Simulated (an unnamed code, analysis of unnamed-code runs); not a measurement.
**AlClO (Pmmn): V_Cl, q = +1**

Wanted: the geometry of V_Cl at charge +1 in AlClO (Pmmn), and the states that it brings. We take a cell of 96 host atoms with 1 Cl taken out.

Method: plane-wave PAW DFT, PBEsol; relaxation and single points of a defect supercell at fixed charge in a uniform background, in the unnamed code.

## (1) Starting point

The cell holds 95 atoms: 32 Al, 31 Cl and 32 O. Its edges and angles: a = 9.610 Å, b = 9.610 Å, c = 16.575 Å, α = 90.0°, β = 90.0°, γ = 81.6°. It derives from AlClO (space group Pmmn). Nearest the centre at fractional (0.500, 0.500, 0.349): Al26 at 2.30 Å, Al49 at 2.30 Å, O94 at 2.89 Å, Cl30 at 3.14 Å, Cl54 at 3.14 Å, O57 at 3.20 Å, O80 at 3.20 Å, O34 at 3.20 Å. The cell carries charge +1.

Known beforehand: the electronic dielectric constant, (3.43, 2.94, 3.12), and the static one, (9.45, 5.08, 4.65), computed on the host (DFPT, PBEsol, on the LDA cell), and a cell off the functional's own equilibrium shifts the ionic part.

The cell's shortest repeat is 9.6 Å.

## (2) Geometry, PBEsol

Each atom starts 0.08 Å or so off its site in a random direction: a symmetric start keeps its symmetry, and would miss off-centre moves and Jahn–Teller distortions. Forces are taken at the zone centre alone. The cell holds 1 electron fewer than the neutral one, with a uniform background that keeps it neutral on the whole.

qp1.relax_smeared/input.yaml reads:

```yaml
crystal:
  lattice:
    - [3.13885122, 3.63786706, 0.0]
    - [-3.13885122, 3.63786706, 0.0]
    - [0.0, 0.0, 8.28747699]
  atoms:
    - { symbol: Al, position: [0.25, 0.75, 0.90070797] }
    - { symbol: Al, position: [0.75, 0.25, 0.90070797] }
    - { symbol: Al, position: [0.25, 0.25, 0.09929203] }
    - { symbol: Al, position: [0.75, 0.75, 0.09929203] }
    - { symbol: Cl, position: [0.0, 0.0, 0.69836152] }
    - { symbol: Cl, position: [0.5, 0.5, 0.69836152] }
    - { symbol: Cl, position: [0.0, 0.5, 0.30163848] }
    - { symbol: Cl, position: [0.5, 0.0, 0.30163848] }
    - { symbol: O, position: [0.0, 0.5, 0.95323127] }
    - { symbol: O, position: [0.5, 0.0, 0.95323127] }
    - { symbol: O, position: [0.0, 0.0, 0.04676873] }
    - { symbol: O, position: [0.5, 0.5, 0.04676873] }
  supercell: [2, 2, 2]
  defects: [{ vacancy: 76 }]
total_charge: 1
basis:
  ecutwfc: 420
  xc_grid: 2
hamiltonian:
  xc: pbesol
kpoints:
  mp_grid: { grid: [1, 1, 1] }
scf:
  occupations: { method: fermi_dirac, width: 0.01 }
  max_iter: 80
output:
  forces: true
  charged_corrections: { epsilon: [3.43, 2.94, 3.12], static_epsilon: [9.45, 5.08, 4.65] }
relax:
  f_tol: 0.01
  max_steps: 80
  random_displacement: { amplitude: 0.08, seed: 7 }
checkpoint:
  write: "../qp1.relax_smeared.run"
  compress: false
  write_wavefunctions: true
  write_every: 100000
```

Launch:

```bash
> dft run input.yaml --threads 4 --pin off --max-ram 7536MiB --backend cpu --events-out ev --progress --plain --runs-dir out
```

Numbers of over 12 decimals in the logs are rounded to 6 here.

The log of the run:

```text
[... repeated set-up lines and file paths are left out, and long positions are rounded to six places ...]
Engine: dft, aarch64-unknown-linux-gnu
Pseudopotentials: kind: paw
Pseudopotential: Al, paw, valence charge 3, recommended cutoff 420 eV (normal), Al.paw
Pseudopotential: Cl, paw, valence charge 7, recommended cutoff 420 eV (normal), Cl.paw
Pseudopotential: O, paw, valence charge 6, recommended cutoff 420 eV (normal), O.paw
Functional definition: PBEsol
  exchange = pbesol_x
  correlation = pbesol_c
Crystal: 95 atoms, lattice volume = 1514.119 Å³
Basis set: ecut = 420 eV, 29527 PW (Γ), exchange–correlation on 144×144×240 points (8 copies of the dense FFT grid, shifted against one another)
Bands: 347, of which v1, the nominal top of the filled ones, is band 252 counted from 1 (251 counted from 0)
Symmetry: 1 space group operations
k-points: 1
Non-local potential: Al, projectors of the file, l = 0: 2, l = 1: 2, l = 2: 1
Non-local potential: Cl, projectors of the file, l = 0: 2, l = 1: 2, l = 2: 2
Non-local potential: O, projectors of the file, l = 0: 2, l = 1: 2, l = 2: 1
PAW form: soft (Blöchl's): semilocal exchange-correlation on the pseudo side does not see the compensation charge
PAW frozen core: Al, regenerated for the run's functional, and the local potential with it (the file was generated under x = pbe(κ = 0.804, μ = 0.219515), c = pbe(β = 0.066725))
PAW frozen core: Cl, regenerated for the run's functional, and the local potential with it (the file was generated under x = pbe(κ = 0.804, μ = 0.219515), c = pbe(β = 0.066725))
PAW frozen core: O, regenerated for the run's functional, and the local potential with it (the file was generated under x = pbe(κ = 0.804, μ = 0.219515), c = pbe(β = 0.066725))
PAW one-centre angular grid: Al, 110 points (default); XC on 64 Gauss nodes
PAW one-centre angular grid: Cl, 110 points (default); XC on 64 Gauss nodes
PAW one-centre angular grid: O, 110 points (default); XC on 64 Gauss nodes
Initial density: superposition of atomic densities (neutral atoms scaled as one to the charged cell's electrons: chi_scale 0, normalization atom), corrected by the library's trained network
Initial wavefunctions: pseudopotential atomic-orbital guess
Functional: x = pbesol(κ = 0.804, μ = 0.123457), c = pbesol(β = 0.046)
SCF iter   1: F=—  HF=-67763.534302 eV  |F-HF|=—  |Δ(HF+E_count)|=         —  Δρ=7.35e-3  dr2=2.35e0  ethr=1.77e-3  ⟨swp⟩=8.0  Hψ=1837  notcnv=0  defer=38
preconditioner: auto → Resta (q_TF=auto, 2.271 Å⁻¹)  ε∞=3.2  [insulator: Δε(μ)=2.490 eV  Ē_g=14.399 eV  σ=0.010 eV  W_gap=1.00  n_scr=294 (ndim 8)  ℏωp=21.4 eV  f_vac=0.119  D(μ)=0.00/eV (n_scr^D=0)  ε∞_Penn≈3.2]
SCF iter   2: F=—  HF=-67762.933316 eV  |F-HF|=—  |Δ(HF+E_count)|=   6.01e-1  Δρ=3.07e-3  dr2=5.95e-1  ethr=4.67e-4  ⟨swp⟩=3.0  Hψ=594  notcnv=0  defer=88
SCF iter   3: F=—  HF=-67762.757828 eV  |F-HF|=—  |Δ(HF+E_count)|=   1.75e-1  Δρ=2.01e-3  dr2=1.07e-1  ethr=1.18e-4  ⟨swp⟩=7.0  Hψ=467  notcnv=0  defer=88
SCF iter   4: F=—  HF=-67762.735333 eV  |F-HF|=—  |Δ(HF+E_count)|=   2.25e-2  Δρ=9.94e-4  dr2=2.03e-2  ethr=2.12e-5  ⟨swp⟩=3.0  Hψ=664  notcnv=0  defer=89
SCF iter   5: F=—  HF=-67762.735565 eV  |F-HF|=—  |Δ(HF+E_count)|=   2.31e-4  Δρ=4.01e-4  dr2=3.22e-3  ethr=4.02e-6  ⟨swp⟩=4.0  Hψ=523  notcnv=0  defer=89
SCF iter   6: F=—  HF=-67762.737014 eV  |F-HF|=—  |Δ(HF+E_count)|=   1.45e-3  Δρ=2.57e-4  dr2=1.04e-3  ethr=6.38e-7  ⟨swp⟩=3.0  Hψ=522  notcnv=0  defer=89
SCF iter   7: F=—  HF=-67762.738674 eV  |F-HF|=—  |Δ(HF+E_count)|=   1.66e-3  Δρ=7.06e-5  dr2=9.12e-5  ethr=2.06e-7  ⟨swp⟩=2.0  Hψ=605  notcnv=0  defer=89
SCF iter   8: F=—  HF=-67762.738804 eV  |F-HF|=—  |Δ(HF+E_count)|=   1.31e-4  Δρ=3.91e-5  dr2=2.04e-5  ethr=1.81e-8  ⟨swp⟩=3.0  Hψ=517  notcnv=0  defer=89
SCF iter   9: F=-67762.738819 eV  HF=-67762.738816 eV  |F-HF|=3.44e-6  |Δ(HF+E_count)|=   1.11e-5  Δρ=1.14e-5  dr2=2.19e-6  ethr=4.96e-10  ⟨swp⟩=3.0  Hψ=1280  notcnv=0
SCF 1 converged in 9 iterations: F = -67762.738819 eV  dr2 = 2.19e-6
  greatest PAW one-centre occupation: 0.909 electrons in one spin orbital (limit 2), on the Cl atom at site 90 (counted from 0), in its partial waves of l = 0
relax step   1: F+E_penalty+E_count = -67762.73881899 eV  Δ(F+E_penalty+E_count) = +0.000e0 eV  max|allowed force component| = 3.697e0 eV/Å  Δτ_max = 0.0000 Å  (9 SCF iters, dr2 threshold 2.50e-6 eV, accepted)
[... the SCF cycles and remarks between the steps are left out from here to the last step ...]
relax step   2: F+E_penalty+E_count = -67767.08240650 eV  Δ(F+E_penalty+E_count) = -4.344e0 eV  max|allowed force component| = 2.016e0 eV/Å  Δτ_max = 0.1943 Å  (7 SCF iters, dr2 threshold 1.00e-4 eV, accepted)
relax step   3: F+E_penalty+E_count = -67768.61546734 eV  Δ(F+E_penalty+E_count) = -1.533e0 eV  max|allowed force component| = 5.118e-1 eV/Å  Δτ_max = 0.2000 Å  (7 SCF iters, dr2 threshold 1.00e-4 eV, accepted)
relax step   4: F+E_penalty+E_count = -67768.72971767 eV  Δ(F+E_penalty+E_count) = -1.143e-1 eV  max|allowed force component| = 1.526e-1 eV/Å  Δτ_max = 0.0413 Å  (5 SCF iters, dr2 threshold 1.69e-5 eV, accepted)
relax step   5: F+E_penalty+E_count = -67768.74555854 eV  Δ(F+E_penalty+E_count) = -1.584e-2 eV  max|allowed force component| = 9.615e-2 eV/Å  Δτ_max = 0.0421 Å  (7 SCF iters, dr2 threshold 1.50e-6 eV, accepted)
relax step   6: F+E_penalty+E_count = -67768.75275407 eV  Δ(F+E_penalty+E_count) = -7.196e-3 eV  max|allowed force component| = 3.148e-2 eV/Å  Δτ_max = 0.0273 Å  (7 SCF iters, dr2 threshold 8.22e-7 eV, accepted)
relax step   7: F+E_penalty+E_count = -67768.75496135 eV  Δ(F+E_penalty+E_count) = -2.207e-3 eV  max|allowed force component| = 1.836e-2 eV/Å  Δτ_max = 0.0192 Å  (7 SCF iters, dr2 threshold 1.06e-7 eV, accepted)
relax step   8: F+E_penalty+E_count = -67768.75680872 eV  Δ(F+E_penalty+E_count) = -1.847e-3 eV  max|allowed force component| = 1.965e-2 eV/Å  Δτ_max = 0.0262 Å  (8 SCF iters, accepted)
relax step   9: F+E_penalty+E_count = -67768.75799464 eV  Δ(F+E_penalty+E_count) = -1.186e-3 eV  max|allowed force component| = 1.169e-2 eV/Å  Δτ_max = 0.0327 Å  (8 SCF iters, dr2 threshold 1.31e-7 eV, accepted)
relax step  10: F+E_penalty+E_count = -67768.75838772 eV  Δ(F+E_penalty+E_count) = -3.931e-4 eV  max|allowed force component| = 1.510e-2 eV/Å  Δτ_max = 0.0148 Å  (7 SCF iters, accepted)
relax step  11: F+E_penalty+E_count = -67768.75875448 eV  Δ(F+E_penalty+E_count) = -3.668e-4 eV  max|allowed force component| = 8.719e-3 eV/Å  Δτ_max = 0.0150 Å  (7 SCF iters, accepted)
SCF iter   1: F=—  HF=-67768.761373 eV  |F-HF|=—  |Δ(HF+E_count)|=         —  Δρ=1.21e-3  dr2=1.61e-2  ethr=2.80e-5  ⟨swp⟩=6.0  Hψ=978  notcnv=0  defer=88
SCF iter   2: F=—  HF=-67768.758616 eV  |F-HF|=—  |Δ(HF+E_count)|=   2.76e-3  Δρ=6.57e-4  dr2=4.34e-3  ethr=3.19e-6  ⟨swp⟩=1.0  Hψ=400  notcnv=0  defer=88
SCF iter   3: F=—  HF=-67768.757888 eV  |F-HF|=—  |Δ(HF+E_count)|=   7.28e-4  Δρ=1.36e-4  dr2=2.04e-4  ethr=8.61e-7  ⟨swp⟩=2.0  Hψ=424  notcnv=0  defer=88
SCF iter   4: F=—  HF=-67768.757889 eV  |F-HF|=—  |Δ(HF+E_count)|=   1.14e-6  Δρ=5.55e-5  dr2=3.57e-5  ethr=4.05e-8  ⟨swp⟩=2.0  Hψ=511  notcnv=0  defer=88
SCF iter   5: F=—  HF=-67768.758971 eV  |F-HF|=—  |Δ(HF+E_count)|=   1.08e-3  Δρ=1.17e-5  dr2=2.39e-6  ethr=7.08e-9  ⟨swp⟩=2.0  Hψ=498  notcnv=0  defer=88
SCF iter   6: F=—  HF=-67768.758972 eV  |F-HF|=—  |Δ(HF+E_count)|=   5.78e-7  Δρ=3.82e-6  dr2=2.75e-7  ethr=4.74e-10  ⟨swp⟩=2.0  Hψ=431  notcnv=0  defer=88
SCF iter   7: F=-67768.758972 eV  HF=-67768.758972 eV  |F-HF|=6.78e-9  |Δ(HF+E_count)|=   3.29e-7  Δρ=2.12e-6  dr2=6.97e-8  ethr=1.98e-11  ⟨swp⟩=4.0  Hψ=1044  notcnv=0
SCF 12 converged in 7 iterations: F = -67768.758972 eV  dr2 = 6.97e-8
relax step  12: F+E_penalty+E_count = -67768.75897226 eV  Δ(F+E_penalty+E_count) = -2.178e-4 eV  max|allowed force component| = 6.141e-3 eV/Å  Δτ_max = 0.0133 Å  (7 SCF iters, accepted)
NSCF: frozen V_eff on 1 k-points
the band table was solved once a step of the walk had ended and its energy, with any forces and stress, was formed, with the checks that follow a solve (1718 applications of the Hamiltonian). They found nothing against the state; [...]
SCF converged after 7 iterations
Free energy (F): -67768.758972 eV
Harris-Foulkes:  -67768.758972 eV  (|F-HF|=6.78e-9)
Internal energy: -67768.758972 eV  (E = F + TS)
E sigma→0 (E₀):  -67768.758972 eV
Fermi energy:    5.390768 eV
--- Per-component energies (eV) ---
  E_band       = -1447.818236
  E_kinetic    = 11530.223718
  E_local      = -32337.323311  (includes V_loc(G=0)·N_el)
  E_nonlocal   = 2730.157218
  E_hartree    = 12789.773648
  E_xc         = -6931.663157
  E_vxc        = -7761.919109  (∫ρ·V_xc dr)
  E_paw        = -39333.888684  (= ΣΔE_a)
  E_vpaw       = -1188.597911  (= ΣTr[D̂ρ^β])
  E_aug_tail   = 0.082569  (compensation charges beyond the density's cutoff)
  E_ewald      = -16220.294031
  E_core_change = 4.173057  (= ΣΔE_core)
  E_smearing   = -0.000000  (= −TS)
  E_closure    = -0.000000  (closes the sum)
  E_deformation_potential = 11.863724  (in the stress; not in F)
  Σ components = -67768.758972   (vs F -67768.758972, Δ=0.00e0)
--- Forces (eV/Å), atoms counted from 1 ---
  atom   1  Al    -0.00176095     0.00115259     0.00066561
  atom   2  Al     0.00065947     0.00144618    -0.00057169
  [... 3 atoms left out ...]
  atom   6  Cl     0.00128271     0.00072098    -0.00003963
  [... 19 atoms left out ...]
  atom  26  Al     0.00031513     0.00187515    -0.00614002
  [... 3 atoms left out ...]
  atom  30  Cl    -0.00276067     0.00014930    -0.00052988
  [... 3 atoms left out ...]
  atom  34  O      0.00036821    -0.00326165     0.00177063
  [... 14 atoms left out ...]
  atom  49  Al    -0.00028316     0.00072662    -0.00440431
  [... 4 atoms left out ...]
  atom  54  Cl     0.00336932    -0.00010788    -0.00070518
  [... 2 atoms left out ...]
  atom  57  O     -0.00232350    -0.00263105     0.00160090
  [... 22 atoms left out ...]
  atom  80  O      0.00148835     0.00239676     0.00110466
  atom  81  O     -0.00029769     0.00202869     0.00029410
  [... 12 atoms left out ...]
  atom  94  O     -0.00112818     0.00010401     0.00392058
  [... 1 atom left out ...]
  max |Σ_I F_I| component: 8.47e-5 eV/Å
--- Charged-cell corrections in eV (Makov–Payne, q = +1.000 e, ε = [9.450, 5.080, 4.650]) ---
  F (periodic)     = -67768.758972  (uncorrected; the corrections below are reported, never added to it)
  E_corr1          = +0.225940  (monopole, q²α_M/2ε̄L, of the cell on which ε is isotropic)
  F Makov-Payne    = -67768.533032  (F + E_corr1; no measured alignment; for a localised charge, not one spread in a band: unchecked)
  no potential alignment in this run, which stands beside a crystal: run the host's input off dft write-host-input, and read the two finished runs by dft place-levels (neither reads a slab, a wire or a sheet, whose cell leaves a vacuum)
--- Band table (eV) ---
  k-point 0: bands = ["-16.6199", "-15.9626", "-15.9500", "-15.7599", [... 339 left out ...] "13.1707", "13.3535", "13.3916", "13.4802"]
--- Relaxed structure (12 steps of the walk, 12 accepted, 0 SCFs on fresh bases) ---
  F+E_penalty+E_count = -67768.75897226 eV   max|allowed force component| = 6.141e-3 eV/Å
  atoms:
    - { symbol: Al, position: [0.125055, 0.374760, 0.448540] }
    - { symbol: Al, position: [0.376289, 0.123513, 0.448567] }
    [... 3 atoms left out ...]
    - { symbol: Cl, position: [0.255423, 0.253912, 0.348100] }
    [... 19 atoms left out ...]
    - { symbol: Al, position: [0.364798, 0.634987, 0.459744] }
    [... 3 atoms left out ...]
    - { symbol: Cl, position: [0.264722, 0.735066, 0.349457] }
    [... 3 atoms left out ...]
    - { symbol: O, position: [0.249718, 0.500810, 0.476233] }
    [... 14 atoms left out ...]
    - { symbol: Al, position: [0.636517, 0.363268, 0.459726] }
    [... 4 atoms left out ...]
    - { symbol: Cl, position: [0.736569, 0.263216, 0.349442] }
    [... 2 atoms left out ...]
    - { symbol: O, position: [0.502353, 0.248154, 0.476245] }
    [... 22 atoms left out ...]
    - { symbol: O, position: [0.498959, 0.750092, 0.476260] }
    - { symbol: O, position: [0.751629, 0.497443, 0.476248] }
    [... 12 atoms left out ...]
    - { symbol: O, position: [0.500674, 0.499118, 0.511049] }
    [... 1 atom left out ...]
```

Elapsed: 2.5 min, on 4 threads of Arm Neoverse V1, shared host; peak memory 1.8 GiB; 9.6 min of CPU time.

Step by step:

```tsv
step	energy less that of the first step (eV)	largest force component (eV/Å)
1	0.0000	3.6966
2	-4.3436	2.0163
3	-5.8766	0.5118
4	-5.9909	0.1526
5	-6.0067	0.0962
6	-6.0139	0.0315
7	-6.0161	0.0184
8	-6.0180	0.0196
9	-6.0192	0.0117
10	-6.0196	0.0151
11	-6.0199	0.0087
12	-6.0202	0.0061
```

The atoms that moved most (Å, from the sites as typed, ahead of the random displacement, the mean shift of all atoms taken out):

```tsv
atom	dx	dy	dz	length
Al49	0.140	0.003	0.156	0.209
Al26	-0.133	0.003	0.156	0.205
O94	0.004	0.003	-0.204	0.204
Cl30	0.180	0.003	0.005	0.180
Cl54	-0.173	0.003	0.005	0.174
O72	0.054	0.003	0.056	0.078
Cl6	0.003	0.072	-0.017	0.074
O48	-0.047	0.003	0.057	0.074
```

The largest force component ends at 0.0061 eV/Å, within the tolerance of 0.01 eV/Å. The energy fell by 6.02 eV, counted from the randomly displaced start.

Neighbours of the ideal centre at the end:

```tsv
atom	distance (Å)
Al26	2.497
Al49	2.510
O94	2.683
Cl30	2.953
Cl54	2.972
O80	3.195
O34	3.196
O81	3.204
O57	3.206
```

(Part 1 of 2 ends here.)

[Logs are printed without paths, hosts, clocks, repeated set-up lines and the standing remarks that a program may print on its own settings, such as how far it seeks lower states.]

[Hosts, paths, dates, database ids (printed as entryN), source tags and the programs' standing remarks are cut or masked in the printed files.]

[A defect's name tells the site on which it was built; relaxed atoms can leave that site.]

[For some hosts the program warned that the k-mesh of the response run may be too coarse for force constants and the static dielectric constant; such warnings are not shown here.]
